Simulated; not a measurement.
# The complex V_F-H in LiF (Fm-3m) at charge 0, part 2 of 2

One charge state (0) of a complex in LiF (Fm-3m), run in a cell of 54 host atoms with 1 F taken out and 1 H put in.

Plane-wave PAW DFT, PBEsol; relaxation and single points of a defect supercell.

So far. Step 2 (Geometry, PBEsol): Neighbours of the added atoms: H54: Li52 1.75, F29 1.84, F45 1.85 Å.

### Step 3. Single point

Level of this step: plane-wave PAW DFT, PBEsol; single point of a neutral defect supercell on the structure relaxed with PBEsol; PAW set soft_1.

Defect states can disperse in a cell of this size, so the energy is taken again at a 2×2×2 shifted mesh, on the relaxed structure. This run also reports how far each state near the gap is spread, and the spin density at the nuclei.

The sampling is now a 2×2×2 shifted mesh.

File q0_M2.point/input.yaml:

```yaml
crystal:
  checkpoint: "../q0_M2.relax.run"
  host: checkpoint
basis:
  ecutwfc: 420
  xc_grid: 2
hamiltonian:
  xc: pbesol
  pseudopotentials: { kind: paw, paw: { folder: soft_1 }, xc_functional: pbe }
kpoints:
  mp_grid: { grid: [2, 2, 2], shift: [0.5, 0.5, 0.5] }
magnetization:
  spin_polarized: true
  initial_magnetization: 2
  spin_locking: { lock_magnetization: hard }
scf:
  occupations: { method: fermi_dirac, width: 0.01 }
  max_iter: 100
output:
  forces: true
  eigenvalues: true
  charged_corrections:
    epsilon: 2.09
    static_epsilon: 9.46
    defect_position: [0.5, 0.5, 0.5]
  eigenstates: { localisation: true }
  populations: true
  efg: {}
  band_densities: [{ bands: [v1, v1] }, { bands: [c1, c1] }]
  write_density: true
  write_potential: true
  volumetric_format: npy
checkpoint:
  read: "../q0_M2.relax.run"
  write: "../q0_M2.point.run"
  compress: false
  write_wavefunctions: false
  write_every: 100000
```

The run is started by

```sh
$ dft run input.yaml --threads 4 --pin off --max-ram 7536MiB --backend cpu --events-out ev --progress --plain --runs-dir out
```

Numbers of over 12 decimals in the logs are rounded to 6 here.

What it wrote:

```text
[...]
crystal.checkpoint: the structure is that of <dir>, a `relax` run, at its step 11: its result, under pbesol at a charge of 0 e; 54 atoms read, 0 with a starting moment; crystal.structure_sha256 for this input is
[...]
Crystal: 54 atoms, lattice volume = 434.138 Å³
Basis set: ecut = 420 eV, 8441 PW (Γ), exchange–correlation on 120×120×120 points (8 copies of the dense FFT grid, shifted against one another)
Bands: 187, of which v1, the nominal top of the filled ones, is band 132 counted from 1 (131 counted from 0)
Symmetry: 1 space group operations
[...]
k-points: 4 of 8 (time reversal used)
[...]
Stability of the state it starts from, as read at its close in the collinear treatment: not read negative (Ritz values of 1 − χ₀K, real part plus size of imaginary part, from 0.94 to 0.98, by its mixing steps under no symmetry); [...]
Starting moments: Σ|m| = 2 μB on 54 of 54 sites; this step starts from the density that it was given
[...]
iter 1 solved again at ethr=1.12e-6 eV; its pass at ethr=3.10e-3 eV (dr2=2.95e-3 eV) is discarded
[...]
SCF iter   7: F=-26384.356714 eV  HF=-26384.356714 eV  |F-HF|=3.02e-9  |Δ(HF+E_count)|=   1.64e-8  Δρ=7.88e-7 (↑7.88e-7 ↓6.33e-7)  dr2=8.19e-9  dr2_m=4.64e-10  M=2.000 μB ∫|m|=2.033 μB  ethr=2.39e-11  ⟨swp⟩=6.5  Hψ=6250  notcnv=0
SCF 1 converged in 7 iterations: F = -26384.356714 eV  dr2 = 8.19e-9
[...]
SCF converged after 7 iterations
[...]
Magnetization: 2.0000 μB (133.0000 up, 131.0000 down)
Absolute magnetization: 2.0322 μB (∫|ρ↑−ρ↓|, with the PAW one-centre terms)
[...]
Per-site moments (μB) at R_I (Å): [(4.301208607569911e-5, 0.824199), (0.000335261, 0.819178), (0.000345969, 0.821305), [... 51 left out ...]
Free energy (F): -26384.356714 eV
[...]
Internal energy: -26384.356714 eV  (E = F + TS)
E sigma→0 (E₀):  -26384.356714 eV
Fermi energy:    6.850948 (↑ 8.938490, ↓ 3.533283) eV
[...]
--- Forces (eV/Å), atoms counted from 1 ---
  atom   1  Li    -0.00225139    -0.00195390    -0.00244895
  atom   2  F     -0.00018342    -0.00012196    -0.00020661
  [... 13 atoms left out ...]
  atom  16  F      0.01067421    -0.00962854     0.00218772
  [... 11 atoms left out ...]
  atom  28  Li    -0.00033384    -0.00051697     0.03278395
  [... 2 atoms left out ...]
  atom  31  F      0.00247967    -0.01021917     0.01058807
  atom  32  Li     0.00018125     0.03422665     0.00040919
  [... 1 atom left out ...]
  atom  34  Li    -0.03103956     0.00818898     0.00756673
  [... 8 atoms left out ...]
  atom  43  F     -0.01083820     0.00267364     0.00984405
  atom  44  Li     0.03302474    -0.00059994    -0.00017609
  [... 1 atom left out ...]
  atom  46  Li     0.00927639    -0.03300196     0.00921834
  [... 3 atoms left out ...]
  atom  50  Li     0.00778129     0.00857827    -0.03032524
  [... 3 atoms left out ...]
  atom  54  H     -0.00044242    -0.00503993     0.00084561
  max |Σ_I F_I| component: 1.76e-5 eV/Å
--- PAW observables at the nuclei: V_zz in 10²¹ V/m², potentials from the cell's mean, atoms counted from 1 ---
  [... 30 lines on atoms farther from the defect left out ...]
  atom  16  F  V_zz =    +0.246217   η = 0.6289   by run symmetry: allowed
            electrostatic potential = -734.551883 V   contact ρ = 3115.048570 e/Å³   contact ρ_s (e/Å³): all electrons +0.233115, valence +0.255517
  [... 22 lines on atoms farther from the defect left out ...]
  atom  28  Li V_zz =    -0.047252   η = 0.0583   by run symmetry: allowed
[...]
atom  31  F  V_zz =    +0.245095   η = 0.6354   by run symmetry: allowed
[...]
atom  32  Li V_zz =    -0.046861   η = 0.0577   by run symmetry: allowed
[...]
atom  34  Li V_zz =    -0.038549   η = 0.6658   by run symmetry: allowed
[...]
atom  43  F  V_zz =    +0.245816   η = 0.6604   by run symmetry: allowed
[...]
atom  44  Li V_zz =    -0.047142   η = 0.0587   by run symmetry: allowed
[...]
atom  46  Li V_zz =    -0.039122   η = 0.6651   by run symmetry: allowed
[...]
atom  50  Li V_zz =    -0.038362   η = 0.6708   by run symmetry: allowed
[...]
atom  54  H  V_zz =    +0.208265   η = 0.0495   by run symmetry: allowed
[...]
--- Band table (eV; the first three rows and the last of 8) ---
[...]
[... further k-points left out ...]
--- Löwdin populations: 54 sites ---
  site symbol       q [e]    m [muB]
     0     Li      2.2202     0.0007
     1      F      7.7196     0.0004
  [... 13 atoms left out ...]
    15      F      7.7215     0.0089
  [... 11 atoms left out ...]
    27     Li      2.3157     0.1233
  [... 2 atoms left out ...]
    30      F      7.7215     0.0089
    31     Li      2.3156     0.1231
  [... 1 atom left out ...]
    33     Li      2.2720     0.0795
  [... 8 atoms left out ...]
    42      F      7.7215     0.0089
    43     Li      2.3157     0.1232
  [... 1 atom left out ...]
    45     Li      2.2717     0.0792
  [... 3 atoms left out ...]
    49     Li      2.2721     0.0795
  [... 3 atoms left out ...]
    53      H      1.1099     0.7028
  spilling = 0.006874 (of n_electrons = 264.000000)
--- Band densities, each state counted as filled ---
  window                                       electrons  max residual (eV)  cut levels
  bands: [v1, v1]                    1.000000 + 1.000000             4.2e-4           0
  bands: [c1, c1]                    1.000000 + 1.000000             6.6e-5           0
```

Wall time 1.7 min (4 threads of Arm Neoverse N1, shared host); peak memory 1.9 GiB; 6.3 min of CPU time.

Under PBEsol at a 2×2×2 shifted mesh the largest force component on this structure is 0.04 eV/Å.

States next to the filling edge at the first k-point, on the run's own zero (eigenstates.tsv). The participation number counts the atoms that a state is spread over, of 54; bands count from 0.

```
spin  band  energy (eV)  occupation  participation  largest share on  share
down   125        0.646        1.00           16.4               F26   0.13
down   126        0.710        1.00           19.2                F4   0.09
down   127        0.714        1.00           19.8               F53   0.11
down   128        0.714        1.00           19.8               F53   0.11
down   129        0.840        1.00           12.2                F4   0.14
down   130        0.842        1.00           12.0                F8   0.16
down   131        6.218        0.00            3.8               H54   0.48
down   132        9.234        0.00           14.4              Li28   0.12
down   133       10.466        0.00           47.6               Li1   0.04
down   134       11.389        0.00           47.5               F22   0.03
down   135       11.494        0.00           41.6              Li32   0.04
  up   127        0.686        1.00           21.1               F53   0.10
  up   128        0.686        1.00           21.4               F53   0.10
  up   129        0.785        1.00           18.4                F4   0.10
  up   130        0.786        1.00           18.3                F8   0.11
  up   131        3.951        1.00            4.1               H54   0.44
  up   132        7.374        1.00           10.9              Li28   0.14
  up   133       10.382        0.00           48.8               Li1   0.03
  up   134       11.189        0.00           26.8              Li46   0.08
  up   135       11.191        0.00           26.8              Li50   0.08
  up   136       11.307        0.00           44.1               F26   0.04
  up   137       11.652        0.00           46.4               F53   0.04
```

Under PBEsol at the first k-point of a 2×2×2 shifted mesh, the highest filled state is spin up, spread over 11 of 54 atoms, and the lowest empty one, 1.16 eV below it, is spin down, spread over 4 of 54 atoms.

Löwdin populations of the atoms near the centre, and their excess over far atoms of the same element, which can also hold differences between inequivalent host sites (the log counts sites from 0):

| atom | distance from the centre (Å) | electrons | excess |
| --- | --- | --- | --- |
| H54 | 1.91 | 1.110 | - |
| Li50 | 2.04 | 2.272 | 0.049 |
| Li34 | 2.05 | 2.272 | 0.049 |
| Li32 | 2.06 | 2.316 | 0.093 |
| Li46 | 2.06 | 2.272 | 0.049 |
| Li44 | 2.06 | 2.316 | 0.093 |
| Li28 | 2.07 | 2.316 | 0.093 |
| F31 | 2.84 | 7.721 | 0.001 |

The largest moments in the atoms' spheres: H54 0.49, F29 0.09, F45 0.09, F33 0.09, Li28 0.02, Li44 0.02 μB.

Contact couplings A = (2/3) μ0 ge μB gN μN ρs / (2S h), for each element's most abundant magnetic isotope:

| atom | isotope | distance from the centre (Å) | contact spin density (e/Å³) | A (MHz) |
| --- | --- | --- | --- | --- |
| H54 | 1H | 1.91 | 1.93 | 638.3 |
| F29 | 19F | 2.93 | 1.13 | 352.6 |
| F45 | 19F | 2.92 | 1.13 | 351.0 |
| F33 | 19F | 2.91 | 1.11 | 345.1 |
| F22 | 19F | 2.88 | 0.288 | 89.9 |
| F26 | 19F | 2.87 | 0.288 | 89.9 |
| F10 | 19F | 2.87 | 0.288 | 89.9 |
| F16 | 19F | 2.84 | 0.233 | 72.7 |
| F31 | 19F | 2.84 | 0.233 | 72.6 |
| F39 | 19F | 2.86 | 0.233 | 72.5 |

Spin density in the ac plane at fractional y = 0.500, through the centre, with atoms of F within 0.45 Å of it.

Ten even steps from '0' (0.00 e/Å³) to '9' (0.29 e/Å³), each cell a mean:
```
000000000000000000000000
000000000011000000000000
000000000003100000000000
000000000006910000000000
000010000004930000000000
000000000000000000000000
000000000000000000000000
000000000111123210000000
000000001111235520000000
000000011222234530000000
000000011222223320031000
000010001233322210099100
000000001223322110046310
000000000122322110000010
000000000012222110000000
000000000001111100000000
000000000000001000000000
000000000000000000000000
000000000000000000000000
000000000000100000010000
000000000000000000000000
000000000000000000000000
000000000000000000000000
000000000000000000000000
```
Columns run along a (8.5 Å), rows up along c (8.5 Å). Atoms in or near the plane, at fractional coordinates: F at (0.16, 0.17), F at (0.16, 0.50), F at (0.16, 0.83), F at (0.50, 0.16), F at (0.49, 0.86), F at (0.83, 0.16), F at (0.86, 0.49), F at (0.83, 0.83).

Electrostatic potential energy in the ac plane at fractional y = 0.500, through the centre, with atoms of F within 0.45 Å of it. With pseudopotentials it is smooth inside the atoms' cores, unlike the true potential.

Ten even steps from '_' (-39 eV) to '@' (9 eV), each cell a mean:
```
@@@@@@@@@@@@@@@@@@@@@@@@@@@@@@@@@@@@@@@@@@@@@@@@
@@@@##**%%@@@@@@@@%%====##@@@@@@@@@@##**%%@@@@@@
@@%%--..--%%@@@@@@%%..__::##@@@@@@@@==..--##@@@@
@@@@==____--%%@@@@@@--____--@@@@@@@@==____--%%@@
@@@@##::__..##@@@@@@%%--..--%%@@@@@@%%::__..##@@
@@@@@@%%====%%@@@@@@@@@@####@@@@@@@@@@%%====##@@
@@@@@@@@@@@@@@@@@@@@@@@@@@@@@@@@@@@@@@@@@@@@@@@@
@@@@@@@@@@@@@@@@@@@@@@@@@@@@@@@@@@@@@@@@@@@@@@@@
@@@@@@@@@@@@@@@@@@@@@@@@@@@@@@@@@@@@@@@@@@@@@@@@
@@@@####%%@@@@@@@@@@@@@@@@@@@@@@@@@@@@%%@@@@@@@@
@@%%--..--%%@@@@@@@@@@@@@@@@@@@@@@@@##----##@@@@
@@@@==____--%%@@@@@@@@@@@@@@@@@@@@@@##..__::##@@
@@@@##::__..##@@@@@@@@@@@@@@@@@@@@@@@@--____==@@
@@@@@@##====%%@@@@@@@@@@@@@@@@@@@@@@@@%%--::==@@
@@@@@@@@@@@@@@@@@@@@@@@@@@@@@@@@@@@@@@@@@@%%%%@@
@@@@@@@@@@@@@@@@@@@@@@@@@@@@@@@@@@@@@@@@@@@@@@@@
@@@@@@@@@@@@@@@@@@@@@@@@@@@@@@@@@@@@@@@@@@@@@@@@
@@@@####%%@@@@@@@@@@####%%@@@@@@@@@@%%##%%@@@@@@
@@%%==..--%%@@@@@@@@--..--%%@@@@@@@@==..--%%@@@@
@@@@==____--%%@@@@@@==____--@@@@@@@@==____--%%@@
@@@@##::__..##@@@@@@##::__..##@@@@@@%%::__..**@@
@@@@@@##====%%@@@@@@@@##==--##@@@@@@@@##==--##@@
@@@@@@@@@@@@@@@@@@@@@@@@@@%%@@@@@@@@@@@@@@%%@@@@
@@@@@@@@@@@@@@@@@@@@@@@@@@@@@@@@@@@@@@@@@@@@@@@@
```
Columns run along a (8.5 Å; values clipped at the 3rd and 97th percentile), rows up along c (8.5 Å). Atoms in or near the plane, at fractional coordinates: F at (0.16, 0.17), F at (0.16, 0.50), F at (0.16, 0.83), F at (0.50, 0.16), F at (0.49, 0.86), F at (0.83, 0.16), F at (0.86, 0.49), F at (0.83, 0.83).

Valence density in the ac plane at fractional y = 0.500, through the centre, with atoms of F within 0.45 Å of it. It is the smooth field of the valence electrons, not physical close to the nuclei.

Values in units of 1e0 e/Å³, 13 rows by 16 columns, each cell a mean:
```
0.2 0.6 0.6 0.2 0.1 0.2 0.8 1.3 0.5 0.1 0.1 0.2 0.6 0.4 0.1 0.1
0.2 2.3 7.1 2.7 0.3 0.1 1.5 7.9 5.4 0.5 0.1 0.4 3.7 6.6 1.5 0.1
0.1 0.9 5.8 5.6 0.8 0.1 0.3 2.8 4.5 1.0 0.1 0.2 1.7 7.4 3.8 0.4
0.1 0.1 0.3 0.7 0.4 0.1 0.1 0.1 0.4 0.3 0.1 0.1 0.1 0.5 0.7 0.3
0.1 0.2 0.2 0.1 0.1 0.1 0.1 0.1 0.1 0.2 0.2 0.1 0.2 0.1 0.1 0.1
0.2 1.7 3.8 1.1 0.1 0.1 0.1 0.1 0.1 0.1 0.2 0.3 1.2 2.3 0.7 0.1
0.2 1.5 8.7 6.2 0.7 0.1 0.1 0.1 0.1 0.1 0.1 0.2 1.6 8.9 5.6 0.6
0.1 0.2 1.0 1.9 0.6 0.1 0.1 0.1 0.1 0.1 0.1 0.1 0.2 1.8 2.8 0.7
0.1 0.1 0.1 0.1 0.1 0.1 0.1 0.1 0.1 0.1 0.1 0.1 0.1 0.1 0.2 0.2
0.2 1.0 1.5 0.4 0.1 0.1 0.6 1.5 0.7 0.1 0.1 0.3 1.3 1.1 0.2 0.1
0.2 2.1 9.1 4.9 0.5 0.1 0.8 6.8 7.7 1.1 0.1 0.4 3.8 9.3 2.7 0.2
0.1 0.4 2.9 4.0 0.8 0.1 0.2 1.7 4.6 1.7 0.2 0.1 0.8 4.3 3.0 0.4
0.1 0.1 0.2 0.3 0.2 0.1 0.1 0.1 0.3 0.3 0.1 0.1 0.1 0.2 0.3 0.2
```
Columns run along a (8.5 Å), rows up along c (8.5 Å). Atoms in or near the plane, at fractional coordinates: F at (0.16, 0.17), F at (0.16, 0.50), F at (0.16, 0.83), F at (0.50, 0.16), F at (0.49, 0.86), F at (0.83, 0.16), F at (0.86, 0.49), F at (0.83, 0.83).

From the caveats of place-levels on the PBEsol run of this state at a 2×2×2 shifted mesh, each cut to its opening words:

- charge 0 (2 μB): its alignment with the host at atomic sites is doubtful: the cell is too small to show whether the defect's potential has decayed: take a larger one
- charge 0 (2 μB): its moments are held at its close (magnetization.spin_locking), by a field of 0.633 eV a Bohr magneton, and its energy and levels are of the state that this [...]

### Step 4. What came out

```yaml
charge: 0
total_moment: 2.00 μB, locked in the input
energy_over_the_lowest_state_of_this_charge_uncorrected: 5.61 eV
energy_gained_in_the_first_finished_relaxation_of_this_state_as_set_up: 2.35 eV, from the start as set up
largest_displacement_from_the_places_given_at_the_start: 1.74 Å
atoms_nearest_to_the_centre: H 1.91, Li 2.04, Li 2.05, Li 2.06, Li 2.06, Li 2.06, Li 2.07 Å
highest_filled_state_at_the_first_k_point: spin up, spread over 11 of 54 atoms
lowest_empty_state_at_the_first_k_point: 1.16 eV below it, spin down, spread over 4 of 54 atoms
largest_contact_hyperfine_coupling: 638 MHz (1H, H54)
```

At charge 0 the cell relaxes by 2.35 eV from its start (a figure that depends in part on that start) in its first finished relaxation; after the last one (PBEsol) atoms stand up to 1.74 Å from the places given at the start; at the first k-point the highest filled state is spread over 11 of 54 atoms and the lowest empty one lies 1.16 eV below it. place-levels (PBEsol) holds charge 0 at 0 μB (lowest) and 2 μB (5.61 eV over the lowest), and puts (+1/0) at 1.89 eV above the valence top, with a gap of 9.06 eV. Another run of this charge, with another spin or start, lies 5.61 eV lower under PBEsol at a 2×2×2 shifted mesh, so this is not the ground state. The energy fell by 2.354 eV from the randomly displaced start; against the sites as typed, H54 ends farthest off, by 1.74 Å, once the mean shift is taken out. Limits: the images are only 8.5 Å apart; PBEsol makes the gap too small and tends to spread out bound carriers.

[Logs are printed without paths, hosts, clocks, repeated set-up lines and the standing remarks that a program may print on its own settings, such as how far it seeks lower states.]

[Hosts, paths, dates, database ids (printed as entryN), source tags and the programs' standing remarks are cut or masked in the printed files.]

[A defect's name tells the site on which it was built; relaxed atoms can leave that site.]

[For some hosts the program warned that the k-mesh of the response run may be too coarse for force constants and the static dielectric constant; such warnings are not shown here.]
